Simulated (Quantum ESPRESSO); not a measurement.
# SnAs (Fm-3m): functionals and potentials for phonons

How much do the vibrations of SnAs (Fm-3m) move from one level of theory to another?

Method: DFT LDA, scalar-relativistic, plane waves, PseudoDojo norm-conserving pseudopotentials, in Quantum ESPRESSO 7.5.

The database entry behind the starting cell differs from later determinations by our own check (an axis about 0.7 % short against later determinations), so it need not match the best structure at ambient conditions.

**1. Set-up**

It takes space group Fm-3m (No. 225, cubic). The conventional cell has a = 5.681 Å, b = 5.681 Å, c = 5.681 Å, α = 90.00°, β = 90.00°, γ = 90.00°. Sn has 6 As at 2.84 Å nearest. Nearest to As lie 6 Sn at 2.84 Å. Farther neighbours are not listed.

As a file:

```cif
data_structure
_symmetry_space_group_name_H-M 'Fm-3m'
_symmetry_Int_Tables_number 225
_cell_length_a 5.6810
_cell_length_b 5.6810
_cell_length_c 5.6810
_cell_angle_alpha 90.000
_cell_angle_beta 90.000
_cell_angle_gamma 90.000
_cell_volume 183.35
loop_
_atom_site_label
_atom_site_type_symbol
_atom_site_symmetry_multiplicity
_atom_site_Wyckoff_symbol
_atom_site_fract_x
_atom_site_fract_y
_atom_site_fract_z
_atom_site_occupancy
Sn1 Sn 4 a 0.00000 0.00000 0.00000 1
As1 As 4 b 0.00000 0.50000 0.00000 1
```

**2. A probe with smearing**

A cheap run with smearing and empty bands tells whether the crystal has a gap, which decides between fixed occupations and smearing later on.

The input, probe.in:

```
&CONTROL
  calculation = 'scf'
  prefix      = 'x'
  outdir      = './tmp'
  pseudo_dir  = './pseudo'
  tprnfor     = .true.
  tstress     = .true.
  verbosity   = 'high'
/
&SYSTEM
  ibrav       = 0
  nat         = 2
  ntyp        = 2
  ecutwfc     = 80.0
  occupations = 'smearing'
  smearing    = 'gaussian'
  degauss     = 0.01
/
&ELECTRONS
  conv_thr         = 1.0d-07
  mixing_beta      = 0.7
  electron_maxstep = 100
/
ATOMIC_SPECIES
 Sn    118.7100  Sn.upf
 As     74.9216  As.upf
CELL_PARAMETERS angstrom
    -2.840500000    0.000000000    2.840500000
     0.000000000    2.840500000    2.840500000
    -2.840500000    2.840500000    0.000000000
ATOMIC_POSITIONS crystal
 Sn     0.000000000   0.000000000   0.000000000
 As     0.500000000   0.500000000   0.500000000
K_POINTS automatic
 6 6 6 0 0 0
```

Command:

```
$ OMP_NUM_THREADS=1 mpirun -n 4 pw.x -nk 4 -in probe.in > probe.out
```

Log:

```text
[banners, grids, parts of the stress and lines that vanish by symmetry left out]
Program PWSCF v.7.5
     Message from routine setup:
     using ibrav=0 with symmetry is DISCOURAGED, use correct ibrav instead
[...]
kinetic-energy cutoff     =      80.0000  Ry
     charge density cutoff     =     320.0000  Ry
     scf convergence threshold =      1.0E-07
[...]
Exchange-correlation= SLA  PW   NOGX NOGC
                           (   1   4   0   0   0   0   0)
[...]
48 Sym. Ops., with inversion, found
[...]
(     0          1          0      )
                  (     0          0          1      )
[...]
(  0.0000000  1.0000000  0.0000000 )
                  ( -0.0000000 -0.0000000  1.0000000 )
[...]
(     1          0         -1      )
                  (     0          0         -1      )
[...]
( -0.0000000 -1.0000000 -0.0000000 )
[...]
(     0          1         -1      )
                  (     0          1          0      )
[...]
( -1.0000000  0.0000000  0.0000000 )
                  (  0.0000000  1.0000000 -0.0000000 )
[...]
number of k points=    16  Gaussian smearing, width (Ry)=  0.0100
[...]
End of self-consistent calculation
[...]
the Fermi energy is    11.1293 ev
!    total energy              =    -369.11708441 Ry
[...]
convergence has been achieved in   6 iterations
[...]
atom    1 type  1   force =    -0.00000000   -0.00000000   -0.00000000
     atom    2 type  2   force =     0.00000000    0.00000000    0.00000000
[...]
Total force =     0.000000     Total SCF correction =     0.000000
[...]
total   stress  (Ry/bohr**3)                   (kbar)     P=       -7.12
[...]
XML data file, charge density, pseudopotentials, collected wavefunctions

   JOB DONE.
```

It took 4.6 s on 4 MPI ranks of Arm Neoverse V1, shared host.

Read from the output:

| Item | Value |
| --- | --- |
| volume per atom | 22.92 Å³ |
| pressure | -0.7120 GPa |
| gap on the k-mesh | 0 eV |

No gap opens on this mesh, so smearing is kept; the start stands at -0.71 GPa.

**3. Relaxation**

The relaxation runs at a cutoff a fifth above that of the response, since stress converges more slowly with the basis than frequencies do. Forces and stress are brought to rest with tight thresholds.

The input, relax.in:

```
&CONTROL
  calculation   = 'vc-relax'
  prefix        = 'x'
  outdir        = './tmp'
  pseudo_dir    = './pseudo'
  tprnfor       = .true.
  tstress       = .true.
  forc_conv_thr = 2.0d-05
  etot_conv_thr = 1.0d-07
  nstep         = 40
/
&SYSTEM
  ibrav       = 0
  nat         = 2
  ntyp        = 2
  ecutwfc     = 96
  occupations = 'smearing'
  smearing    = 'mv'
  degauss     = 0.02
/
&ELECTRONS
  conv_thr         = 1.0d-11
  mixing_beta      = 0.7
  electron_maxstep = 100
/
&IONS
/
&CELL
  press_conv_thr = 0.2
/
ATOMIC_SPECIES
 Sn    118.7100  Sn.upf
 As     74.9216  As.upf
CELL_PARAMETERS angstrom
    -2.840500000    0.000000000    2.840500000
     0.000000000    2.840500000    2.840500000
    -2.840500000    2.840500000    0.000000000
ATOMIC_POSITIONS crystal
 Sn     0.000000000   0.000000000   0.000000000
 As     0.500000000   0.500000000   0.500000000
K_POINTS automatic
 12 12 12 0 0 0
```

Command:

```
$ OMP_NUM_THREADS=1 mpirun -n 4 pw.x -nk 4 -in relax.in > relax.out
```

Log:

```text
[banners, grids, parts of the stress and lines that vanish by symmetry left out]
[banner, memory and clock lines left out]
Program PWSCF v.7.5

[...]
kinetic-energy cutoff     =      96.0000  Ry
     charge density cutoff     =     384.0000  Ry
     scf convergence threshold =      1.0E-11
[...]
energy convergence thresh.=      1.0E-07
     force convergence thresh. =      2.0E-05
     press convergence thresh. =      2.0E-01
     Exchange-correlation= SLA  PW   NOGX NOGC
                           (   1   4   0   0   0   0   0)
[...]
48 Sym. Ops., with inversion, found
[...]
number of k points=    72  Marzari-Vanderbilt smearing, width (Ry)=  0.0200
[...]
End of self-consistent calculation
[...]
the Fermi energy is    11.4270 ev
!    total energy              =    -369.12064675 Ry
[...]
convergence has been achieved in   9 iterations
[...]
atom    1 type  1   force =     0.00000000   -0.00000000    0.00000000
     atom    2 type  2   force =    -0.00000000    0.00000000   -0.00000000
     Total force =     0.000000     Total SCF correction =     0.000000
[...]
total   stress  (Ry/bohr**3)                   (kbar)     P=       -5.15
[...]
number of bfgs steps    =   0
[...]
CELL_PARAMETERS (angstrom)
[...]
ATOMIC_POSITIONS (crystal)
Sn               0.0000000000        0.0000000000       -0.0000000000
As               0.5000000000        0.5000000000        0.5000000000
[...]
New effective cutoffs (rho, wfc):  384.32   96.17
[...]
End of self-consistent calculation
[...]
the Fermi energy is    11.4732 ev
!    total energy              =    -369.12066962 Ry
[...]
convergence has been achieved in   5 iterations
[...]
atom    1 type  1   force =     0.00000000   -0.00000000   -0.00000000
     atom    2 type  2   force =     0.00000000    0.00000000    0.00000000
     Total force =     0.000000     Total SCF correction =     0.000000
[...]
total   stress  (Ry/bohr**3)                   (kbar)     P=       -3.14
[...]
number of bfgs steps    =   1
[...]
CELL_PARAMETERS (angstrom)
[...]
ATOMIC_POSITIONS (crystal)
Sn               0.0000000000       -0.0000000000       -0.0000000000
As               0.5000000000        0.5000000000        0.5000000000
[...]
New effective cutoffs (rho, wfc):  385.33   96.42
[...]
End of self-consistent calculation
[...]
the Fermi energy is    11.5428 ev
!    total energy              =    -369.12068304 Ry
[...]
convergence has been achieved in   7 iterations
[...]
atom    1 type  1   force =     0.00000000    0.00000000   -0.00000000
     atom    2 type  2   force =     0.00000000    0.00000000    0.00000000
     Total force =     0.000000     Total SCF correction =     0.000000
[...]
total   stress  (Ry/bohr**3)                   (kbar)     P=       -0.10
[...]
number of bfgs steps    =   2
[...]
CELL_PARAMETERS (angstrom)
[...]
ATOMIC_POSITIONS (crystal)
Sn              -0.0000000000        0.0000000000        0.0000000000
As               0.5000000000        0.5000000000        0.5000000000
[...]
New effective cutoffs (rho, wfc):  385.36   96.43
[...]
End of self-consistent calculation
[...]
the Fermi energy is    11.5451 ev
!    total energy              =    -369.12068306 Ry
[...]
convergence has been achieved in   5 iterations
[...]
atom    1 type  1   force =    -0.00000000   -0.00000000   -0.00000000
     atom    2 type  2   force =     0.00000000    0.00000000    0.00000000
     Total force =     0.000000     Total SCF correction =     0.000000
[...]
total   stress  (Ry/bohr**3)                   (kbar)     P=        0.00
[...]
bfgs converged in   4 scf cycles and   3 bfgs steps
[...]
End of BFGS Geometry Optimization
     Final enthalpy           =    -369.1206830569 Ry
     File ./tmp/x.bfgs deleted, as requested
[...]
CELL_PARAMETERS (angstrom)
[...]
ATOMIC_POSITIONS (crystal)
Sn              -0.0000000000        0.0000000000        0.0000000000
As               0.5000000000        0.5000000000        0.5000000000
[...]
Final scf calculation at the relaxed structure.
[...]
kinetic-energy cutoff     =      96.0000  Ry
     charge density cutoff     =     384.0000  Ry
     scf convergence threshold =      1.0E-13
[...]
press convergence thresh. =      2.0E-01
     Exchange-correlation= SLA  PW   NOGX NOGC
                           (   1   4   0   0   0   0   0)
[...]
48 Sym. Ops., with inversion, found
[...]
number of k points=    72  Marzari-Vanderbilt smearing, width (Ry)=  0.0200
[...]
c_bands:  1 eigenvalues not converged
     c_bands:  1 eigenvalues not converged
     c_bands:  1 eigenvalues not converged
     c_bands:  1 eigenvalues not converged
[...]
End of self-consistent calculation
[...]
the Fermi energy is    11.5451 ev
!    total energy              =    -369.12068135 Ry
[...]
convergence has been achieved in  11 iterations
[...]
atom    1 type  1   force =    -0.00000000   -0.00000000    0.00000000
     atom    2 type  2   force =     0.00000000    0.00000000   -0.00000000
     Total force =     0.000000     Total SCF correction =     0.000000
[...]
total   stress  (Ry/bohr**3)                   (kbar)     P=       -0.00
[...]
XML data file, charge density, pseudopotentials, collected wavefunctions
```

The job ended after 1.9 min (4 MPI ranks).

The steps of the relaxation:

| step | energy less that of the first step (eV) | largest force (eV/Å) | pressure (GPa) | volume (Å³) |
| --- | --- | --- | --- | --- |
| 1 | 0.0000 | 0.0000 | -0.52 | 45.84 |
| 2 | -0.0003 | 0.0000 | -0.31 | 45.72 |
| 3 | -0.0005 | 0.0000 | -0.01 | 45.54 |
| 4 | -0.0005 | 0.0000 | 0.00 | 45.53 |
| 5 | -0.0005 | 0.0000 | 0.00 | 45.53 |

| conventional cell, symmetrised | before | after | change |
| --- | --- | --- | --- |
| a (Å) | 5.681 | 5.668 | -0.2 % |
| b (Å) | 5.681 | 5.668 | -0.2 % |
| c (Å) | 5.681 | 5.668 | -0.2 % |
| volume (Å³/atom) | 22.92 | 22.77 | -0.7 % |

The relaxed structure:

```
CELL_PARAMETERS angstrom
-2.83417 0.00000 2.83417
0.00000 2.83417 2.83417
-2.83417 2.83417 0.00000
ATOMIC_POSITIONS crystal
Sn 0.00000 0.00000 0.00000
As 0.50000 0.50000 0.50000
```

The last row of the table of steps is pw.x's closing run on a basis chosen anew for the final cell, so its energy can jump.

Numbers from this step:

```
volume per atom : 22.77 Å³
pressure        : 0 GPa
```

The volume changes by -0.7 % from the cell with which this run began.

**4. Self-consistent run for the response**

The response is built on this ground state, so it is converged far tighter than an energy would need. Smearing stays on, as the first look found no gap above 0.3 eV.

The input, scf.in:

```
&CONTROL
  calculation = 'scf'
  prefix      = 'x'
  outdir      = './tmp'
  pseudo_dir  = './pseudo'
  tprnfor     = .true.
  tstress     = .true.
/
&SYSTEM
  ibrav       = 0
  nat         = 2
  ntyp        = 2
  ecutwfc     = 80.0
  occupations = 'smearing'
  smearing    = 'mv'
  degauss     = 0.02
/
&ELECTRONS
  conv_thr         = 1.0d-12
  mixing_beta      = 0.7
  electron_maxstep = 100
/
ATOMIC_SPECIES
 Sn    118.7100  Sn.upf
 As     74.9216  As.upf
CELL_PARAMETERS angstrom
    -2.834167851    0.000000000    2.834167851
     0.000000000    2.834167851    2.834167851
    -2.834167851    2.834167851    0.000000000
ATOMIC_POSITIONS crystal
 Sn     0.000000000   0.000000000   0.000000000
 As     0.500000000   0.500000000   0.500000000
K_POINTS automatic
 12 12 12 0 0 0
```

Command:

```
$ OMP_NUM_THREADS=1 mpirun -n 4 pw.x -nk 4 -in scf.in > scf.out
```

Log:

```text
[banners, grids, parts of the stress and lines that vanish by symmetry left out]
[banner, memory and clock lines left out]
Program PWSCF v.7.5

[...]
kinetic-energy cutoff     =      80.0000  Ry
     charge density cutoff     =     320.0000  Ry
     scf convergence threshold =      1.0E-12
[...]
Exchange-correlation= SLA  PW   NOGX NOGC
                           (   1   4   0   0   0   0   0)
[...]
48 Sym. Ops., with inversion, found
[...]
number of k points=    72  Marzari-Vanderbilt smearing, width (Ry)=  0.0200
[...]
End of self-consistent calculation
[...]
the Fermi energy is    11.5451 ev
!    total energy              =    -369.12054973 Ry
[...]
convergence has been achieved in  10 iterations
[...]
atom    1 type  1   force =    -0.00000000   -0.00000000   -0.00000000
     atom    2 type  2   force =     0.00000000    0.00000000    0.00000000
     Total force =     0.000000     Total SCF correction =     0.000000
[...]
total   stress  (Ry/bohr**3)                   (kbar)     P=       -1.21
[...]
XML data file, charge density, pseudopotentials, collected wavefunctions
```

Run time: 26 s. Hardware: 4 MPI ranks.

Read from the output:

| Property | Result |
| --- | --- |
| pressure | -0.121 GPa |

The cell stands at -0.12 GPa, close enough for phonons.

**5. Linear response at Γ**

At q = 0 one unit cell holds all displacements; symmetry groups them into irreducible representations that are solved one by one. With smeared occupations no response to a homogeneous field can be asked.

The input, ph.in:

```
phonons
&INPUTPH
  prefix       = 'x'
  outdir       = './tmp'
  fildyn       = 'g.dyn'
  tr2_ph       = 1.0d-18
  alpha_mix(1) = 0.4
  nmix_ph      = 8
/
0.000000000000 0.000000000000 0.000000000000
```

Command:

```
$ OMP_NUM_THREADS=1 mpirun -n 4 ph.x -nk 4 -in ph.in > ph.out
```

Log:

```text
[banners, grids, parts of the stress and lines that vanish by symmetry left out]
[banner, memory and clock lines left out]
Program PHONON v.7.5

     ./tmp/x.save/

     IMPORTANT: XC functional enforced from input :
     Exchange-correlation= PW
                           (   1   4   0   0   0   0   0)
     Any further DFT definition will be discarded
     Please, verify this is what you really want

     G-vector sticks info

     Reading collected, re-writing distributed wavefunctions in ./tmp/

     Number and degeneracy of irreps per q-point
       N         xq(1)         xq(2)         xq(3)   N irreps
       1   0.000000000   0.000000000   0.000000000       2
        3   3

     Calculation of q =    0.0000000   0.0000000   0.0000000

     phonons

     bravais-lattice index     =            0
     lattice parameter (alat)  =       7.5742  a.u.
     unit-cell volume          =     307.2581 (a.u.)^3
     number of atoms/cell      =            2
     number of atomic types    =            2
     kinetic-energy cut-off    =      80.0000  Ry
     charge density cut-off    =     320.0000  Ry
     convergence threshold     =      1.0E-18
     beta                      =       0.4000
     number of iterations used =            8
     Exchange-correlation= PW
                           (   1   4   0   0   0   0   0)

     celldm(1)=    7.57425  celldm(2)=    0.00000  celldm(3)=    0.00000
     celldm(4)=    0.00000  celldm(5)=    0.00000  celldm(6)=    0.00000

     crystal axes: (cart. coord. in units of alat)
               a(1) = ( -0.7071  0.0000  0.7071 )
               a(2) = (  0.0000  0.7071  0.7071 )
               a(3) = ( -0.7071  0.7071  0.0000 )

     reciprocal axes: (cart. coord. in units 2 pi/alat)
               b(1) = ( -0.7071 -0.7071  0.7071 )
               b(2) = (  0.7071  0.7071  0.7071 )
               b(3) = ( -0.7071  0.7071 -0.7071 )

     Atoms inside the unit cell:

     Cartesian axes

     site n.  atom      mass           positions (alat units)
        1  Sn    118.7100   tau(    1) = (    0.00000    0.00000    0.00000  )
        2  As     74.9216   tau(    2) = (   -0.70711    0.70711    0.70711  )

     Computing dynamical matrix for
                    q = (   0.0000000   0.0000000   0.0000000 )

     49 Sym.Ops. (with q -> -q+G )

     G cutoff =  465.0173  (  29627 G-vectors)     FFT grid: ( 45, 45, 45)

     number of k points=    72  Marzari-Vanderbilt smearing, width (Ry)=  0.0200
                       cart. coord. in units 2pi/alat
        k(    1) = (   0.0000000   0.0000000   0.0000000), wk =   0.0011574
        k(    2) = (  -0.0589256   0.0589256  -0.0589256), wk =   0.0092593
        k(    3) = (  -0.1178511   0.1178511  -0.1178511), wk =   0.0092593
        [... further k-points left out ...]

     PseudoPot. # 1 for Sn read from file:
     ./pseudo/Sn.upf
     Pseudo is Norm-conserving + core correction, Zval = 14.0
     Using radial grid of 1608 points,  6 beta functions with:
                l(1) =   0
                l(2) =   0
                l(3) =   1
                l(4) =   1
                l(5) =   2
                l(6) =   2

     PseudoPot. # 2 for As read from file:
     ./pseudo/As.upf
     Pseudo is Norm-conserving + core correction, Zval = 15.0
     Using radial grid of 1326 points,  6 beta functions with:
                l(1) =   0
                l(2) =   0
                l(3) =   1
                l(4) =   1
                l(5) =   2
                l(6) =   2

     Mode symmetry, O_h (m-3m)  point group:

     Atomic displacements:
     There are    2 irreducible representations

     Representation     1      3 modes -  To be done

     Representation     2      3 modes -  To be done

     Alpha used in Ewald sum =   2.8000

     Representation #   1 modes #   1   2   3

     Self-consistent Calculation
      iter #   1   av.it.:  10.3
      thresh= 1.000E-02 alpha_mix =  0.400 |ddv_scf|^2 =  4.704E-06
      iter #   2   av.it.:  15.1
      thresh= 2.169E-04 alpha_mix =  0.400 |ddv_scf|^2 =  6.817E-08
      iter #   3   av.it.:  15.8
      thresh= 2.611E-05 alpha_mix =  0.400 |ddv_scf|^2 =  3.371E-09
      iter #   4   av.it.:  15.2
      thresh= 5.806E-06 alpha_mix =  0.400 |ddv_scf|^2 =  6.456E-10
      iter #   5   av.it.:  15.4
      thresh= 2.541E-06 alpha_mix =  0.400 |ddv_scf|^2 =  1.821E-12
      iter #   6   av.it.:  15.2
      thresh= 1.349E-07 alpha_mix =  0.400 |ddv_scf|^2 =  6.016E-14
      iter #   7   av.it.:  15.4
      thresh= 2.453E-08 alpha_mix =  0.400 |ddv_scf|^2 =  6.828E-15
      iter #   8   av.it.:  15.6
      thresh= 8.263E-09 alpha_mix =  0.400 |ddv_scf|^2 =  4.371E-17
      iter #   9   av.it.:  16.1
      thresh= 6.612E-10 alpha_mix =  0.400 |ddv_scf|^2 =  1.420E-18
      iter #  10   av.it.:  15.9
      thresh= 1.192E-10 alpha_mix =  0.400 |ddv_scf|^2 =  1.836E-19

     End of self-consistent calculation

     Convergence has been achieved

     Representation #   2 modes #   4   5   6

     Self-consistent Calculation
      iter #   1   av.it.:   8.5
      thresh= 1.000E-02 alpha_mix =  0.400 |ddv_scf|^2 =  2.548E-06
      iter #   2   av.it.:  15.0
      thresh= 1.596E-04 alpha_mix =  0.400 |ddv_scf|^2 =  2.316E-08
      iter #   3   av.it.:  15.6
      thresh= 1.522E-05 alpha_mix =  0.400 |ddv_scf|^2 =  1.809E-09
      iter #   4   av.it.:  15.2
      thresh= 4.253E-06 alpha_mix =  0.400 |ddv_scf|^2 =  2.061E-10
      iter #   5   av.it.:  15.1
      thresh= 1.435E-06 alpha_mix =  0.400 |ddv_scf|^2 =  4.912E-12
      iter #   6   av.it.:  14.8
      thresh= 2.216E-07 alpha_mix =  0.400 |ddv_scf|^2 =  1.965E-14
      iter #   7   av.it.:  15.0
      thresh= 1.402E-08 alpha_mix =  0.400 |ddv_scf|^2 =  4.650E-15
      iter #   8   av.it.:  15.5
      thresh= 6.819E-09 alpha_mix =  0.400 |ddv_scf|^2 =  1.000E-16
      iter #   9   av.it.:  15.9
      thresh= 1.000E-09 alpha_mix =  0.400 |ddv_scf|^2 =  4.372E-19

     End of self-consistent calculation

     Convergence has been achieved

     Number of q in the star =    1
     List of q in the star:
          1   0.000000000   0.000000000   0.000000000

     Diagonalizing the dynamical matrix

     q = (    0.000000000   0.000000000   0.000000000 )

 **************************************************************************
     freq (    1) =       0.062284 [THz] =       2.077569 [cm-1]
     freq (    2) =       0.062284 [THz] =       2.077569 [cm-1]
     freq (    3) =       0.062284 [THz] =       2.077569 [cm-1]
     freq (    4) =       2.866567 [THz] =      95.618370 [cm-1]
     freq (    5) =       2.866567 [THz] =      95.618370 [cm-1]
     freq (    6) =       2.866567 [THz] =      95.618370 [cm-1]
 **************************************************************************

     Mode symmetry, O_h (m-3m)  point group:

     freq (   1-   3) =          2.1  [cm-1]   --> T_1u G_15  G_4- I
     freq (   4-   6) =         95.6  [cm-1]   --> T_1u G_15  G_4- I
```

Run time: 8.3 min. Hardware: 4 MPI ranks; 33 min of CPU time.

This step gave:

```
largest acoustic frequency at the zone centre before the sum rule : 2.08 cm⁻¹
highest optical zone-centre mode (no LO-TO term)                  : 95.62 cm⁻¹
lowest optical zone-centre mode                                   : 95.62 cm⁻¹
```

The acoustic modes at Γ come out as far as 2.1 cm⁻¹ from zero, where they should vanish, a small numerical error.

[end of part 1 of 3]

[Host names and launcher messages were left out of these logs when they were recorded.]

[Logs are printed without paths, hosts, clocks, repeated set-up lines and the standing remarks that a program may print on its own settings, such as how far it seeks lower states.]

[Hosts, paths, dates, database ids (printed as entryN), source tags and the programs' standing remarks are cut or masked in the printed files.]
